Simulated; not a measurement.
**N_Si (0) in a 72-atom cell of Si (Fd-3m)**

How does the lattice of Si (Fd-3m) respond to N_Si at charge 0, and which states lie at the filling edge? The model is a cell of 72 host atoms with 1 Si taken out and 1 N put in.

Program: an electronic-structure code. Level of theory: plane-wave PAW DFT, PBEsol and LDA; relaxation and single points of a defect supercell. Results are calculated unless marked as measured.

## Step 1: Set-up

The cell holds 72 atoms: 71 Si and 1 N. Its edges and angles: a = 11.527 Å, b = 11.527 Å, c = 15.369 Å, α = 60.0°, β = 60.0°, γ = 60.0°. It derives from Si (space group Fd-3m). Nearest the centre at fractional (0.583, 0.583, 0.438): N35 at 0.00 Å, Si38 at 2.35 Å, Si60 at 2.35 Å, Si44 at 2.35 Å, Si36 at 2.35 Å, Si59 at 3.84 Å, Si57 at 3.84 Å, Si43 at 3.84 Å.

Structure file:

```xyz
72
Lattice="0.0000 8.1506 8.1506 8.1506 0.0000 8.1506 10.8674 10.8674 0.0000" Properties=species:S:1:pos:R:3 pbc="T T T"
Si    4.0753    4.0753    4.0753
Si    2.7169    2.7169    2.7169
Si    6.7922    6.7922    4.0753
Si    5.4337    5.4337    2.7169
Si    9.5090    9.5090    4.0753
Si    8.1506    8.1506    2.7169
Si   12.2259   12.2259    4.0753
Si   10.8674   10.8674    2.7169
Si    6.7922    4.0753    6.7922
Si    5.4337    2.7169    5.4337
Si    9.5090    6.7922    6.7922
Si    8.1506    5.4337    5.4337
Si   12.2259    9.5090    6.7922
Si   10.8674    8.1506    5.4337
Si   14.9427   12.2259    6.7922
Si   13.5843   10.8674    5.4337
Si    9.5090    4.0753    9.5090
Si    8.1506    2.7169    8.1506
Si   12.2259    6.7922    9.5090
Si   10.8674    5.4337    8.1506
Si   14.9427    9.5090    9.5090
Si   13.5843    8.1506    8.1506
Si   17.6596   12.2259    9.5090
Si   16.3012   10.8674    8.1506
Si    4.0753    6.7922    6.7922
Si    2.7169    5.4337    5.4337
Si    6.7922    9.5090    6.7922
Si    5.4337    8.1506    5.4337
Si    9.5090   12.2259    6.7922
Si    8.1506   10.8674    5.4337
Si   12.2259   14.9427    6.7922
Si   10.8674   13.5843    5.4337
Si    6.7922    6.7922    9.5090
Si    5.4337    5.4337    8.1506
N     9.5090    9.5090    9.5090
Si    8.1506    8.1506    8.1506
Si   12.2259   12.2259    9.5090
Si   10.8674   10.8674    8.1506
Si   14.9427   14.9427    9.5090
Si   13.5843   13.5843    8.1506
Si    9.5090    6.7922   12.2259
Si    8.1506    5.4337   10.8674
Si   12.2259    9.5090   12.2259
Si   10.8674    8.1506   10.8674
Si   14.9427   12.2259   12.2259
Si   13.5843   10.8674   10.8674
Si   17.6596   14.9427   12.2259
Si   16.3012   13.5843   10.8674
Si    4.0753    9.5090    9.5090
Si    2.7169    8.1506    8.1506
Si    6.7922   12.2259    9.5090
Si    5.4337   10.8674    8.1506
Si    9.5090   14.9427    9.5090
Si    8.1506   13.5843    8.1506
Si   12.2259   17.6596    9.5090
Si   10.8674   16.3012    8.1506
Si    6.7922    9.5090   12.2259
Si    5.4337    8.1506   10.8674
Si    9.5090   12.2259   12.2259
Si    8.1506   10.8674   10.8674
Si   12.2259   14.9427   12.2259
Si   10.8674   13.5843   10.8674
Si   14.9427   17.6596   12.2259
Si   13.5843   16.3012   10.8674
Si    9.5090    9.5090   14.9427
Si    8.1506    8.1506   13.5843
Si   12.2259   12.2259   14.9427
Si   10.8674   10.8674   13.5843
Si   14.9427   14.9427   14.9427
Si   13.5843   13.5843   13.5843
Si   17.6596   17.6596   14.9427
Si   16.3012   16.3012   13.5843
```

The host's dielectric constants go in as inputs: 13.29 for the electrons alone, 13.29 with the ions, computed on the host (DFPT, PBEsol).

The cell's shortest repeat is 11.5 Å.

The total moment is held at 1 μB.

## Step 2: Relaxing the atoms, PBEsol

Each atom starts 0.05 Å or so off its site in a random direction: a symmetric start keeps its symmetry, and would miss off-centre moves and Jahn–Teller distortions. Forces are taken at one point at (¼, ¼, ¼). The electron count is odd, so at least one spin is unpaired; this run locks the moment at 1 μB.

File q0_M1.relax/input.yaml:

```yaml
crystal:
  lattice:
    - [0.0, 2.71686156, 2.71686156]
    - [2.71686156, 0.0, 2.71686156]
    - [2.71686156, 2.71686156, 0.0]
  atoms:
    - { symbol: Si, position: [0.75, 0.75, 0.75] }
    - { symbol: Si, position: [0.5, 0.5, 0.5] }
  supercell: [3, 3, 4]
  defects: [{ substitution: { at: 34, symbol: "N" } }]
basis:
  ecutwfc: 420
  xc_grid: 2
hamiltonian:
  xc: pbesol
kpoints:
  mp_grid: { grid: [1, 1, 1], shift: [0.25, 0.25, 0.25] }
magnetization:
  spin_polarized: true
  initial_magnetization: 1
  spin_locking: { lock_magnetization: hard }
scf:
  occupations: { method: fixed }
  max_iter: 60
output:
  forces: true
  charged_corrections: { epsilon: 13.29, static_epsilon: 13.29 }
relax:
  f_tol: 0.02
  max_steps: 80
  random_displacement: { amplitude: 0.05, seed: 9384 }
checkpoint:
  write: "../q0_M1.relax.run"
  compress: false
  write_wavefunctions: true
  write_every: 100000
```

Started as:

```console
$ dft run input.yaml --threads 4 --pin off --max-ram 6594MiB --backend cpu --events-out ev --progress --plain --runs-dir out
```

Numbers of over 12 decimals in the logs are rounded to 6 here.

Output:

```text
[... repeated set-up lines and file paths are left out, and long positions are rounded to six places ...]
Engine: dft, aarch64-unknown-linux-gnu
Pseudopotentials: kind: paw
Pseudopotential: Si, paw, valence charge 4, recommended cutoff 420 eV (normal), Si.paw
Pseudopotential: N, paw, valence charge 5, recommended cutoff 420 eV (normal), N.paw
Functional definition: PBEsol
  exchange = pbesol_x
  correlation = pbesol_c
Crystal: 72 atoms, lattice volume = 1443.893 Å³
Basis set: ecut = 420 eV, 28153 PW (Γ), exchange–correlation on 160×160×216 points (8 copies of the dense FFT grid, shifted against one another)
Bands: 217, of which v1, the nominal top of the filled ones, is band 145 counted from 1 (144 counted from 0)
Symmetry: 1 space group operations
k-points: 1
Non-local potential: Si, projectors of the file, l = 0: 2, l = 1: 2, l = 2: 2
Non-local potential: N, projectors of the file, l = 0: 2, l = 1: 2, l = 2: 1
PAW form: soft (Blöchl's): semilocal exchange-correlation on the pseudo side does not see the compensation charge
PAW frozen core: Si, regenerated for the run's functional, and the local potential with it (the file was generated under x = pbe(κ = 0.804, μ = 0.219515), c = pbe(β = 0.066725))
PAW frozen core: N, regenerated for the run's functional, and the local potential with it (the file was generated under x = pbe(κ = 0.804, μ = 0.219515), c = pbe(β = 0.066725))
PAW one-centre angular grid: Si, 110 points (default); XC on 64 Gauss nodes
PAW one-centre angular grid: N, 110 points (default); XC on 64 Gauss nodes
Initial density: superposition of atomic densities (chi_scale 0.1, normalization cell, long waves kept (reshape's long-wave potential 0.40 eV rms))
Starting moments: Σ|m| = 1 μB on 72 of 72 sites
Initial wavefunctions: pseudopotential atomic-orbital guess
Functional: x = pbesol(κ = 0.804, μ = 0.123457), c = pbesol(β = 0.046)
SCF iter   1: F=—  HF=-44509.919002 eV  |F-HF|=—  |Δ(HF+E_count)|=         —  Δρ=2.68e-2 (↑2.66e-2 ↓2.68e-2)  dr2=7.00e1  dr2_m=3.08e-3  M=1.000 μB ∫|m|=1.000 μB  β_m=0.30  ethr=3.10e-3  ⟨swp⟩=5.0  Hψ=1518  notcnv=0  defer=136
preconditioner: auto → Resta (q_TF=auto, 2.087 Å⁻¹)  ε∞=5.4  [insulator: Δε(μ)=0.298 eV  Ē_g=7.878 eV  n_scr=224 (ndim 8)  ℏωp=16.6 eV  f_vac=0.000  ε∞_Penn≈5.4]
spin=Collinear: Resta preconditioning applied to the charge; magnetization (m = ρ↑ − ρ↓) channel mixes plain (no charge-response kernel on spin).
SCF iter   2: F=—  HF=-44502.225898 eV  |F-HF|=—  |Δ(HF+E_count)|=    7.69e0  Δρ=1.79e-2 (↑1.79e-2 ↓1.79e-2)  dr2=1.87e1  dr2_m=1.32e-2  M=1.000 μB ∫|m|=1.032 μB  β_m=0.39  ethr=3.10e-3  ⟨swp⟩=3.5  Hψ=801  notcnv=0  defer=139
SCF iter   3: F=—  HF=-44499.129383 eV  |F-HF|=—  |Δ(HF+E_count)|=    3.10e0  Δρ=1.14e-2 (↑1.12e-2 ↓1.14e-2)  dr2=8.18e0  dr2_m=5.13e-3  M=1.000 μB ∫|m|=1.022 μB  β_m=0.57  ethr=3.10e-3  ⟨swp⟩=2.0  Hψ=743  notcnv=0  defer=140
SCF iter   4: F=—  HF=-44497.124121 eV  |F-HF|=—  |Δ(HF+E_count)|=    2.01e0  Δρ=1.92e-3 (↑1.87e-3 ↓1.92e-3)  dr2=3.19e-1  dr2_m=2.60e-4  M=1.000 μB ∫|m|=1.082 μB  β_m=0.58  ethr=2.83e-3  ⟨swp⟩=3.5  Hψ=590  notcnv=0  defer=141
SCF iter   5: F=—  HF=-44497.107621 eV  |F-HF|=—  |Δ(HF+E_count)|=   1.65e-2  Δρ=7.01e-4 (↑7.01e-4 ↓6.85e-4)  dr2=2.85e-2  dr2_m=9.67e-5  M=1.000 μB ∫|m|=1.086 μB  β_m=0.79  ethr=1.10e-4  ⟨swp⟩=2.5  Hψ=671  notcnv=0  defer=141
SCF iter   6: F=—  HF=-44497.126307 eV  |F-HF|=—  |Δ(HF+E_count)|=   1.87e-2  Δρ=1.96e-4 (↑1.96e-4 ↓1.79e-4)  dr2=3.08e-3  dr2_m=9.21e-6  M=1.000 μB ∫|m|=1.084 μB  β_m=0.86  ethr=9.86e-6  ⟨swp⟩=2.0  Hψ=460  notcnv=0  defer=141
SCF iter   7: F=—  HF=-44497.128356 eV  |F-HF|=—  |Δ(HF+E_count)|=   2.05e-3  Δρ=3.64e-5 (↑3.64e-5 ↓2.93e-5)  dr2=8.63e-5  dr2_m=2.70e-6  M=1.000 μB ∫|m|=1.084 μB  β_m=0.91  ethr=1.06e-6  ⟨swp⟩=2.0  Hψ=595  notcnv=0  defer=141
SCF iter   8: F=—  HF=-44497.128404 eV  |F-HF|=—  |Δ(HF+E_count)|=   4.82e-5  Δρ=1.26e-5 (↑8.10e-6 ↓1.26e-5)  dr2=8.92e-6  dr2_m=6.98e-7  M=1.000 μB ∫|m|=1.084 μB  β_m=0.94  ethr=3.46e-9  ⟨swp⟩=4.5  Hψ=1250  notcnv=0
SCF iter   9: F=—  HF=-44497.128406 eV  |F-HF|=—  |Δ(HF+E_count)|=   1.68e-6  Δρ=4.50e-6 (↑3.43e-6 ↓4.50e-6)  dr2=6.96e-7  dr2_m=1.68e-7  M=1.000 μB ∫|m|=1.084 μB  β_m=0.97  ethr=3.09e-9  ⟨swp⟩=4.0  Hψ=1034  notcnv=0
SCF iter  10: F=—  HF=-44497.128406 eV  |F-HF|=—  |Δ(HF+E_count)|=   2.03e-7  Δρ=1.90e-6 (↑1.90e-6 ↓1.46e-6)  dr2=7.74e-8  dr2_m=3.36e-8  M=1.000 μB ∫|m|=1.084 μB  β_m=0.98  ethr=2.41e-10  ⟨swp⟩=3.0  Hψ=1020  notcnv=0
SCF iter  11: F=-44497.128406 eV  HF=-44497.128406 eV  |F-HF|=3.64e-8  |Δ(HF+E_count)|=   3.47e-8  Δρ=1.18e-6 (↑2.52e-7 ↓1.18e-6)  dr2=4.45e-8  dr2_m=5.03e-9  M=1.000 μB ∫|m|=1.084 μB  ethr=2.68e-11  ⟨swp⟩=2.5  Hψ=771  notcnv=0
SCF 1 converged in 11 iterations: F = -44497.128406 eV  dr2 = 4.45e-8
  greatest PAW one-centre occupation: 0.843 electrons in one spin orbital (limit 2), on the N atom at site 34 (counted from 0), in its partial waves of l = 0
relax step   1: F+E_penalty+E_count = -44497.12840602 eV  Δ(F+E_penalty+E_count) = +0.000e0 eV  max|allowed force component| = 1.820e0 eV/Å  Δτ_max = 0.0000 Å  (11 SCF iters, dr2 threshold 1.00e-5 eV, accepted)
[... the SCF cycles and remarks between the steps are left out from here to the last step ...]
relax step   2: F+E_penalty+E_count = -44499.40240155 eV  Δ(F+E_penalty+E_count) = -2.274e0 eV  max|allowed force component| = 9.153e-1 eV/Å  Δτ_max = 0.1949 Å  (6 SCF iters, dr2 threshold 1.00e-4 eV, accepted)
relax step   3: F+E_penalty+E_count = -44499.91621881 eV  Δ(F+E_penalty+E_count) = -5.138e-1 eV  max|allowed force component| = 6.000e-1 eV/Å  Δτ_max = 0.1743 Å  (6 SCF iters, dr2 threshold 5.24e-5 eV, accepted)
relax step   4: F+E_penalty+E_count = -44500.05921153 eV  Δ(F+E_penalty+E_count) = -1.430e-1 eV  max|allowed force component| = 2.694e-1 eV/Å  Δτ_max = 0.1395 Å  (5 SCF iters, dr2 threshold 9.11e-5 eV, accepted)
relax step   5: F+E_penalty+E_count = -44500.07599831 eV  Δ(F+E_penalty+E_count) = -1.679e-2 eV  max|allowed force component| = 1.122e-1 eV/Å  Δτ_max = 0.0511 Å  (5 SCF iters, dr2 threshold 1.46e-5 eV, accepted)
relax step   6: F+E_penalty+E_count = -44500.07965259 eV  Δ(F+E_penalty+E_count) = -3.654e-3 eV  max|allowed force component| = 1.239e-1 eV/Å  Δτ_max = 0.0293 Å  (6 SCF iters, dr2 threshold 2.19e-6 eV, accepted)
relax step   7: F+E_penalty+E_count = -44500.08509514 eV  Δ(F+E_penalty+E_count) = -5.443e-3 eV  max|allowed force component| = 9.292e-3 eV/Å  Δτ_max = 0.0134 Å  (5 SCF iters, dr2 threshold 2.67e-6 eV, accepted)
iter 1 solved again at ethr=2.37e-10 eV; its pass at ethr=3.10e-3 eV (dr2=6.85e-7 eV) is discarded
SCF iter   1: F=—  HF=-44500.085095 eV  |F-HF|=—  |Δ(HF+E_count)|=         —  Δρ=3.26e-6 (↑3.26e-6 ↓3.14e-6)  dr2=6.83e-7  dr2_m=5.13e-9  M=1.000 μB ∫|m|=1.089 μB  β_m=0.30  ethr=2.37e-10  ⟨swp⟩=1.0  Hψ=1000  notcnv=0  defer=137
SCF iter   2: F=—  HF=-44500.085095 eV  |F-HF|=—  |Δ(HF+E_count)|=   3.00e-9  Δρ=2.21e-6 (↑2.21e-6 ↓2.21e-6)  dr2=3.34e-7  dr2_m=3.11e-9  M=1.000 μB ∫|m|=1.089 μB  β_m=0.57  ethr=2.36e-10  ⟨swp⟩=2.0  Hψ=533  notcnv=0  defer=137
iter 3 did not close the SCF: its close was put off for a magnetic moment that had not settled (scf_convergence_deferred on its scf_iter line)
SCF iter   3: F=-44500.085095 eV  HF=-44500.085095 eV  |F-HF|=2.89e-8  |Δ(HF+E_count)|=   5.26e-8  Δρ=1.11e-6 (↑1.11e-6 ↓1.02e-6)  dr2=8.72e-8  dr2_m=4.91e-10  M=1.000 μB ∫|m|=1.089 μB  β_m=0.58  ethr=3.46e-11  ⟨swp⟩=1.5  Hψ=1030  notcnv=0
SCF iter   4: F=-44500.085095 eV  HF=-44500.085095 eV  |F-HF|=7.28e-11  |Δ(HF+E_count)|=   4.64e-9  Δρ=1.72e-7 (↑1.65e-7 ↓1.72e-7)  dr2=2.14e-9  dr2_m=1.01e-11  M=1.000 μB ∫|m|=1.089 μB  ethr=3.02e-11  ⟨swp⟩=2.0  Hψ=1030  notcnv=0
SCF 8 converged in 4 iterations: F = -44500.085095 eV  dr2 = 2.14e-9
relax step   8: F+E_penalty+E_count = -44500.08509533 eV  Δ(F+E_penalty+E_count) = -1.839e-7 eV  max|allowed force component| = 9.249e-3 eV/Å  Δτ_max = 0.0000 Å  (4 SCF iters, accepted)
NSCF: frozen V_eff on 1 k-points
the band table was solved once a step of the walk had ended and its energy, with any forces and stress, was formed, with the checks that follow a solve (2433 applications of the Hamiltonian). They found nothing against the state; [...]
SCF converged after 4 iterations
Magnetization: 1.0000 μB (145.0000 up, 144.0000 down)
Absolute magnetization: 1.0909 μB (∫|ρ↑−ρ↓|, with the PAW one-centre terms)
Spin contamination: 0.0014 ħ² per cell (⟨S²⟩ above its minimum at these occupations)
Per-site moments (μB) at R_I (Å): [(-9.046702193561776e-5, 0.964057), (0.00165906, 0.971666), (0.000366509, 0.970013), [... 69 left out ...]
Free energy (F): -44500.085095 eV
Harris-Foulkes:  -44500.085095 eV  (|F-HF|=7.28e-11)
Internal energy: -44500.085095 eV  (E = F + TS)
E sigma→0 (E₀):  -44500.085095 eV
Fermi energy:    6.150280 (↑ 6.150280, ↓ 5.932703) eV
--- Per-component energies (eV) ---
  E_band       = 285.909155
  E_kinetic    = 2975.281076
  E_local      = -2306.085519  (includes V_loc(G=0)·N_el)
  E_nonlocal   = 1884.842346
  E_hartree    = 656.448657
  E_xc         = -3932.053753
  E_vxc        = -3388.848662  (∫ρ·V_xc dr)
  E_paw        = -35545.071349  (= ΣΔE_a)
  E_vpaw       = -192.177849  (= ΣTr[D̂ρ^β])
  E_aug_tail   = 0.000510  (compensation charges beyond the density's cutoff)
  E_ewald      = -8235.715969
  E_core_change = 2.268905  (= ΣΔE_core)
  E_smearing   = -0.000000  (= −TS)
  E_closure    = 0.000000  (closes the sum)
  Σ components = -44500.085095   (vs F -44500.085095, Δ=0.00e0)
--- Forces (eV/Å), atoms counted from 1 ---
  atom   1  Si     0.00003155    -0.00044364     0.00032492
  atom   2  Si    -0.00019728    -0.00122411    -0.00000154
  [... 8 atoms left out ...]
  atom  11  Si     0.00047929    -0.00132691     0.00026893
  [... 1 atom left out ...]
  atom  13  Si    -0.00086877    -0.00168526     0.00263975
  [... 13 atoms left out ...]
  atom  27  Si    -0.00378924     0.00066633    -0.00341132
  [... 1 atom left out ...]
  atom  29  Si     0.00006755     0.00067849    -0.00004408
  [... 3 atoms left out ...]
  atom  33  Si    -0.00011268    -0.00062801     0.00189607
  [... 1 atom left out ...]
  atom  35  N     -0.00924867    -0.00475160    -0.00775405
  atom  36  Si     0.00591334     0.00591003     0.00695714
  [... 1 atom left out ...]
  atom  38  Si     0.00123611     0.00163457    -0.00236284
  [... 5 atoms left out ...]
  atom  44  Si     0.00558461    -0.00165576    -0.00127628
  [... 15 atoms left out ...]
  atom  60  Si    -0.00338609     0.00242848    -0.00045013
  [... 12 atoms left out ...]
  max |Σ_I F_I| component: 9.50e-6 eV/Å
--- Band table (eV) ---
  k-point 0 ↑: bands = ["-10.1663", "-5.6682", "-5.0605", "-4.9629", [... 209 left out ...] "10.1338", "10.1464", "10.1572", "10.1743"]
  k-point 0 ↓: bands = ["-10.0399", "-5.6596", "-5.0508", "-4.9541", [... 209 left out ...] "10.1586", "10.1622", "10.1734", "10.1873"]
--- Relaxed structure (8 steps of the walk, 8 accepted, 0 SCFs on fresh bases) ---
  F+E_penalty+E_count = -44500.08509533 eV   max|allowed force component| = 9.249e-3 eV/Å
  atoms:
    - { symbol: Si, position: [0.250079, 0.248322, 0.188786] }
    - { symbol: Si, position: [0.168257, 0.166544, 0.123391] }
    [... 8 atoms left out ...]
    - { symbol: Si, position: [0.258207, 0.583501, 0.436857] }
    [... 1 atom left out ...]
    - { symbol: Si, position: [0.261745, 0.584046, 0.677914] }
    [... 13 atoms left out ...]
    - { symbol: Si, position: [0.585134, 0.256670, 0.436831] }
    [... 1 atom left out ...]
    - { symbol: Si, position: [0.585786, 0.260084, 0.677852] }
    [... 3 atoms left out ...]
    - { symbol: Si, position: [0.586989, 0.585312, 0.190489] }
    [... 1 atom left out ...]
    - { symbol: N, position: [0.584574, 0.583040, 0.438147] }
    - { symbol: Si, position: [0.513258, 0.511711, 0.381893] }
    [... 1 atom left out ...]
    - { symbol: Si, position: [0.514741, 0.513084, 0.594812] }
    [... 5 atoms left out ...]
    - { symbol: Si, position: [0.508564, 0.798948, 0.385223] }
    [... 15 atoms left out ...]
    - { symbol: Si, position: [0.800691, 0.506900, 0.385261] }
    [... 12 atoms left out ...]
```

Elapsed: 2.9 min, on 4 threads of Arm Neoverse V2, shared host; peak memory 3.4 GiB.

The steps of the relaxation:

| step | energy less that of the first step (eV) | largest force component (eV/Å) |
| --- | --- | --- |
| 1 | 0.0000 | 1.8196 |
| 2 | -2.2740 | 0.9153 |
| 3 | -2.7878 | 0.6000 |
| 4 | -2.9308 | 0.2694 |
| 5 | -2.9476 | 0.1122 |
| 6 | -2.9512 | 0.1239 |
| 7 | -2.9567 | 0.0093 |
| 8 | -2.9567 | 0.0092 |

The atoms that moved most (Å, from the sites as typed, ahead of the random displacement, the mean shift of all atoms taken out):

| atom | dx | dy | dz | length |
| --- | --- | --- | --- | --- |
| Si38 | -0.212 | -0.212 | 0.225 | 0.374 |
| Si36 | 0.180 | 0.179 | 0.202 | 0.324 |
| Si44 | -0.159 | 0.177 | -0.212 | 0.319 |
| Si60 | 0.178 | -0.158 | -0.212 | 0.319 |
| Si29 | -0.013 | -0.089 | 0.100 | 0.135 |
| Si13 | -0.089 | -0.012 | 0.100 | 0.134 |
| Si41 | 0.010 | 0.082 | -0.091 | 0.123 |
| Si57 | 0.082 | 0.011 | -0.090 | 0.122 |

The largest force component ends at 0.0092 eV/Å, within the tolerance of 0.02 eV/Å. The energy fell by 2.96 eV, counted from the randomly displaced start.

Neighbours of N35 at the end:

| atom | distance (Å) |
| --- | --- |
| Si38 | 1.966 |
| Si44 | 2.032 |
| Si60 | 2.034 |
| Si36 | 2.049 |
| Si13 | 3.703 |
| Si29 | 3.703 |
| Si41 | 3.726 |
| Si57 | 3.727 |
| Si37 | 3.733 |
| Si43 | 3.751 |
| Si59 | 3.753 |
| Si27 | 3.769 |
| Si11 | 3.769 |
| Si19 | 3.776 |
| Si51 | 3.778 |
| Si33 | 3.779 |

(Part 1 of 2 ends here.)

[Logs are printed without paths, hosts, clocks, repeated set-up lines and the standing remarks that a program may print on its own settings, such as how far it seeks lower states.]

[Hosts, paths, dates, database ids (printed as entryN), source tags and the programs' standing remarks are cut or masked in the printed files.]

[A defect's name tells the site on which it was built; relaxed atoms can leave that site.]

[For some hosts the program warned that the k-mesh of the response run may be too coarse for force constants and the static dielectric constant; such warnings are not shown here.]
